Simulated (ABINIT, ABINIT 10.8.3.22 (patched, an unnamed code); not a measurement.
## BP (F-43m): G0W0 with ABINIT, start to end

How does a plane-wave GW calculation on BP (F-43m) run from the first input to the gap?

Calculated with ABINIT 10.8.3.22 (patched build); PBE and many-body steps on it, plane waves.

This is a report of a sequence of runs, with most program output left out.

**1. Set-up**

The structure is cubic, space group F-43m (No. 216). The conventional cell has a = 4.538 Å, b = 4.538 Å, c = 4.538 Å, α = 90.00°, β = 90.00°, γ = 90.00°. B has 4 P at 1.97 Å nearest. Nearest to P lie 4 B at 1.97 Å. Farther neighbours are not listed.

The cell and positions come from the Crystallography Open Database and are kept as given unless a step says otherwise.

**2. Ground state**

This step: ABINIT 10.8.3.22 (patched build); DFT, PBE, plane waves, norm-conserving pseudopotentials.

The ground-state density comes first.

Input file run.abi:

```
acell 3*1.0 Angstrom
rprim 
  0.000000000000 2.269000000000 2.269000000000
  2.269000000000 0.000000000000 2.269000000000
  2.269000000000 2.269000000000 0.000000000000
ntypat 2
znucl 5 15
natom 2
typat 1 2
xred 
  0.000000000000 0.000000000000 0.000000000000
  0.250000000000 0.250000000000 0.250000000000
pp_dirpath "pseudos"
pseudos "B.upf, P.upf"
ecut 34
ngkpt 8 8 8
nshiftk 1
shiftk 0 0 0
kptopt 1
chksymbreak 0
nband 9
occopt 1
tolvrs 1e-10
nstep 60
prtwf 0
optforces 0
optstress 0
indata_prefix "in"
outdata_prefix "out"
tmpdata_prefix "tmp"
```

Command:

```sh
$ abinit run.abi > log
```

It took 8.1 s on 1 MPI rank of Arm Neoverse V2, shared host; peak memory 0.06 GiB.

This step gave:

| Property | Result |
| --- | --- |
| total energy | -269.3032 eV |
| gap | 1.280 eV |
| k of the valence top | 0, 0, 0 |
| k of the conduction bottom | 0.375, 0.375, 0 |
| least direct gap | 3.407 eV |

The gap is indirect, with the least direct gap 2.13 eV higher.

**3. Bands along the symmetry lines**

Levels along a band path, at the cheap level, show where the edges lie and whether the meshes to come will hold them.

Input file run.abi:

```
acell 3*1.0 Angstrom
rprim 
  0.000000000000 2.269000000000 2.269000000000
  2.269000000000 0.000000000000 2.269000000000
  2.269000000000 2.269000000000 0.000000000000
ntypat 2
znucl 5 15
natom 2
typat 1 2
xred 
  0.000000000000 0.000000000000 0.000000000000
  0.250000000000 0.250000000000 0.250000000000
pp_dirpath "pseudos"
pseudos "B.upf, P.upf"
ecut 34
iscf -2
irdden 1
kptopt 0
nkpt 50
kpt 
  0.00000000 0.00000000 0.00000000
  -0.06250000 -0.06250000 0.00000000
  -0.12500000 -0.12500000 0.00000000
  -0.18750000 -0.18750000 0.00000000
  -0.25000000 -0.25000000 0.00000000
  -0.31250000 -0.31250000 0.00000000
  -0.37500000 -0.37500000 0.00000000
  -0.43750000 -0.43750000 0.00000000
  -0.50000000 -0.50000000 0.00000000
  -0.48437500 -0.48437500 0.03125000
  -0.46875000 -0.46875000 0.06250000
  -0.45312500 -0.45312500 0.09375000
  -0.43750000 -0.43750000 0.12500000
  -0.42187500 -0.42187500 0.15625000
  -0.40625000 -0.40625000 0.18750000
  -0.39062500 -0.39062500 0.21875000
  -0.37500000 -0.37500000 0.25000000
  -0.37500000 0.00000000 0.37500000
  -0.32812500 0.00000000 0.32812500
  -0.28125000 0.00000000 0.28125000
  -0.23437500 0.00000000 0.23437500
  -0.18750000 0.00000000 0.18750000
  -0.14062500 0.00000000 0.14062500
  -0.09375000 0.00000000 0.09375000
  -0.04687500 0.00000000 0.04687500
  0.00000000 0.00000000 0.00000000
  0.00000000 0.00000000 0.06250000
  0.00000000 0.00000000 0.12500000
  0.00000000 0.00000000 0.18750000
  0.00000000 0.00000000 0.25000000
  0.00000000 0.00000000 0.31250000
  0.00000000 0.00000000 0.37500000
  0.00000000 0.00000000 0.43750000
  0.00000000 0.00000000 0.50000000
  -0.06250000 -0.03125000 0.46875000
  -0.12500000 -0.06250000 0.43750000
  -0.18750000 -0.09375000 0.40625000
  -0.25000000 -0.12500000 0.37500000
  -0.31250000 -0.15625000 0.34375000
  -0.37500000 -0.18750000 0.31250000
  -0.43750000 -0.21875000 0.28125000
  -0.50000000 -0.25000000 0.25000000
  -0.50000000 -0.28125000 0.21875000
  -0.50000000 -0.31250000 0.18750000
  -0.50000000 -0.34375000 0.15625000
  -0.50000000 -0.37500000 0.12500000
  -0.50000000 -0.40625000 0.09375000
  -0.50000000 -0.43750000 0.06250000
  -0.50000000 -0.46875000 0.03125000
  -0.50000000 -0.50000000 0.00000000
istwfk *1
nband 11
nbdbuf 2
tolwfr 1e-08
nstep 40
prtwf 0
prtvol 0
indata_prefix "in"
outdata_prefix "out"
tmpdata_prefix "tmp"
```

Command:

```sh
$ abinit run.abi > log
```

It took 7.9 s on 1 MPI rank; peak memory 0.07 GiB.

This step gave:

- gap: 1.260 eV
- k of the valence top: 0, 0, 0
- k of the conduction bottom: -0.4375, -0.4375, 0
- least direct gap: 3.407 eV

The gap is 1.260 eV, −0.020 eV from the run before at this level.

Electronic bands along the path, in eV, zero at the top of the highest filled band; v1 is the highest filled band, c1 the lowest empty one:

| point | v4 | v3 | v2 | v1 | c1 | c2 | c3 | c4 |
| --- | --- | --- | --- | --- | --- | --- | --- | --- |
| Γ | -15.46 | 0.00 | 0.00 | 0.00 | 3.41 | 3.41 | 3.41 | 7.36 |
| halfway | -13.98 | -3.69 | -2.73 | -2.73 | 1.82 | 4.96 | 7.71 | 7.71 |
| X | -10.61 | -8.58 | -4.11 | -4.11 | 1.35 | 1.67 | 12.07 | 12.07 |
| halfway | -10.55 | -8.46 | -5.05 | -3.96 | 1.65 | 3.01 | 11.32 | 11.62 |
| U | -10.61 | -8.16 | -6.22 | -3.50 | 2.16 | 6.00 | 9.71 | 10.59 |
| jump to K | -10.61 | -8.16 | -6.22 | -3.50 | 2.16 | 6.00 | 9.71 | 10.59 |
| halfway | -13.81 | -4.91 | -3.87 | -1.08 | 4.56 | 5.09 | 6.13 | 8.30 |
| Γ | -15.46 | 0.00 | 0.00 | 0.00 | 3.41 | 3.41 | 3.41 | 7.36 |
| halfway | -14.35 | -4.84 | -1.12 | -1.12 | 4.00 | 4.76 | 4.76 | 9.60 |
| L | -12.14 | -9.03 | -1.76 | -1.76 | 3.78 | 4.72 | 4.72 | 10.13 |
| halfway | -11.48 | -8.44 | -4.52 | -3.11 | 4.19 | 5.20 | 8.29 | 9.77 |
| W | -10.33 | -8.05 | -5.67 | -5.47 | 5.33 | 6.77 | 7.23 | 7.45 |
| halfway | -10.48 | -8.36 | -4.93 | -4.86 | 2.90 | 3.37 | 10.21 | 10.99 |
| X | -10.61 | -8.58 | -4.11 | -4.11 | 1.35 | 1.67 | 12.07 | 12.07 |

**4. Empty states on the mesh, 6×6×6 mesh, 61 bands**

The sums over transitions need many empty states on a uniform mesh; this step solves for them.

Input file run.abi:

```
acell 3*1.0 Angstrom
rprim 
  0.000000000000 2.269000000000 2.269000000000
  2.269000000000 0.000000000000 2.269000000000
  2.269000000000 2.269000000000 0.000000000000
ntypat 2
znucl 5 15
natom 2
typat 1 2
xred 
  0.000000000000 0.000000000000 0.000000000000
  0.250000000000 0.250000000000 0.250000000000
pp_dirpath "pseudos"
pseudos "B.upf, P.upf"
ecut 34
ngkpt 6 6 6
nshiftk 1
shiftk 0 0 0
kptopt 1
chksymbreak 0
iscf -2
irdden 1
istwfk *1
nband 61
nbdbuf 4
tolwfr 1e-09
nstep 60
prtvol 0
indata_prefix "in"
outdata_prefix "out"
tmpdata_prefix "tmp"
```

Command:

```sh
$ abinit run.abi > log
```

The job ended after 21 s (1 MPI rank; peak memory 0.08 GiB).

This step gave:

* gap: 1.347 eV
* k of the valence top: 0, 0, 0
* k of the conduction bottom: 0.5, 0.5, 0
* least direct gap: 3.407 eV
* k points computed: 16
* lowest point of the top converged band, above the valence top: 75.1663 eV

On this mesh the gap is 1.347 eV. The earlier step found 1.280 eV, so this mesh misses an edge.

**5. Screening, 6×6×6 mesh, 57 bands, screening to 176.9 eV**

The RPA dielectric matrix is built and inverted for each q.

This step: RPA screening on PBE, plane waves, norm-conserving pseudopotentials.

run.abi, as its differences from that of step 4:

```diff
@@ -20,10 +20,11 @@
 chksymbreak 0
-iscf -2
-irdden 1
 istwfk *1
-nband 61
-nbdbuf 4
-tolwfr 1e-09
-nstep 60
-prtvol 0
+occopt 1
+irdwfk 1
+optdriver 3
+nband 57
+ecuteps 6.5
+inclvkb 2
+awtr 1
+symchi 1
 indata_prefix "in"
```

Command:

```sh
$ abinit run.abi > log
```

It took 47 s on 1 MPI rank; peak memory 0.28 GiB.

Numbers from this step:

```
ε∞ with local fields, on this mesh, along the program's q direction : 9.731
the same without local fields                                       : 10.65
plasma frequency                                                    : 21.73 eV
plane waves in the screening matrix                                 : 137
```

Local fields lower ε∞ by 9 %.

**6. Self-energy, 6×6×6 mesh, 57 bands, screening to 176.9 eV**

The self-energy is evaluated for the states that the input lists, and the levels follow from it, in one-shot runs by the linearised quasiparticle equation.

This step: G0W0 on PBE, plane waves, norm-conserving pseudopotentials.

run.abi, as its differences from that of step 5:

```diff
@@ -23,8 +23,17 @@
 irdwfk 1
-optdriver 3
+optdriver 4
 nband 57
+gwcalctyp 0
+ecutsigx 34
+symsigma 1
+nkptgw 2
+kptgw 
+  0.0000000000 0.0000000000 0.0000000000
+  0.5000000000 0.5000000000 0.0000000000
+bdgw 
+  2 7
+  3 6
 ecuteps 6.5
-inclvkb 2
-awtr 1
-symchi 1
+irdscr 1
+ppmodel 1
 indata_prefix "in"
```

Command:

```sh
$ abinit run.abi > log
```

It took 11 s on 1 MPI rank; peak memory 0.29 GiB.

Numbers from this step:

- G0W0 gap on the points computed: 2.012 eV
- starting gap on the mesh: 1.347 eV
- k of the valence top: 0, 0, 0
- k of the conduction bottom: 0.5, 0.5, 0
- Z at the valence top: 0.792
- Z at the conduction bottom: 0.805
- least direct G0W0 gap on the computed points: 4.259 eV

The gap on the mesh goes from 1.35 eV to 2.01 eV, a correction of +0.66 eV. The start differs from the 1.28 eV found before because the two sample other k points.

Limits: finite bands, cutoff and mesh. v1 is the top filled band, c1 the lowest empty one. The levels before and after the correction (eV, zero at the valence-band top of each column):

|  | conduction bottom | valence top |
| --- | --- | --- |
| Kohn-Sham | 1.35 | 0.00 |
| G0W0 | 2.01 | 0.00 |

|  | level | energy (eV) |
| --- | --- | --- |
| Kohn-Sham | Γ v3-v1 | 0.000 |
| Kohn-Sham | Γ c1-c3 | 3.407 |
| Kohn-Sham | (0.5 0.5 0) v2-v1 | -4.114 |
| Kohn-Sham | (0.5 0.5 0) c1 | 1.347 |
| Kohn-Sham | (0.5 0.5 0) c2 | 1.667 |
| G0W0 | Γ v3-v1 | 0.000 |
| G0W0 | Γ c1-c3 | 4.259 |
| G0W0 | (0.5 0.5 0) v2-v1 | -4.333 |
| G0W0 | (0.5 0.5 0) c1 | 2.012 |
| G0W0 | (0.5 0.5 0) c2 | 2.383 |

**7. Where the time went**

Times are wall times on 1 MPI rank of Arm Neoverse V2, shared host, good to a factor of about two.

| step | time | share | memory (GiB) |
| --- | --- | --- | --- |
| ground state | 8.1 s | 9 % | 0.06 |
| bands along the symmetry lines | 7.9 s | 8 % | 0.07 |
| empty states on the mesh | 21 s | 22 % | 0.08 |
| screening | 47 s | 49 % | 0.28 |
| self-energy | 11 s | 12 % | 0.29 |

**8. Outcome**

```yaml
pbe_gap: 1.26 eV, indirect
g0w0_gap_on_the_mesh: 2.01 eV
g0w0_gap_over_the_zone_rigid_shift: 1.92 eV
gw_settings: 6×6×6 mesh, 57 bands, screening to 176.9 eV, Godby-Needs plasmon pole
known_limits: not at the basis limit
```

In words: G0W0 moves the gap on the mesh from 1.35 eV to 2.01 eV (+0.66 eV), with Z of 0.79 and 0.81 at the edges. The mesh misses the band edges by 0.09 eV in all; a rigid shift gives 1.92 eV for the zone. Local fields lower the RPA ε∞ on this mesh from 10.65 to 9.73. Only 2 of the mesh's irreducible points were corrected, so a valley elsewhere could overtake. The dearest step here is «screening». Bands and cutoff are finite, so the gap is not at the basis limit. The miss can reach some tenths of an eV and take either sign; the mesh is an error of its own. In the G0W0 run levels were corrected at 2 k points alone, so a gap called «on the mesh» is the least over those, and an edge elsewhere would be missed. A denser mesh or path gives a starting gap of 1.26 eV: the GW mesh misses a band edge, so its gaps are not the fundamental one.

[Paths, hosts, dates, memory and timing lines, banners, echoed tables and standing remarks are left out of the program output.]

[Logs are printed without paths, hosts, clocks, repeated set-up lines and the standing remarks that a program may print on its own settings, such as how far it seeks lower states.]

[Runs of the session that timed out or met a known fault of the program may be left out.]

[Hosts, paths, dates, database ids (printed as entryN), source tags and the programs' standing remarks are cut or masked in the printed files.]

[G0W0 gaps are taken among the corrected bands and points alone; a level outside them can change the order at an edge.]

[Where the unnamed code stands beside ABINIT at settings called matched, ABINIT's density can come from a denser mesh and the files from another edition; pairs whose starting gaps differed by over 0.03 eV were left out, so agreement reads better than it is.]
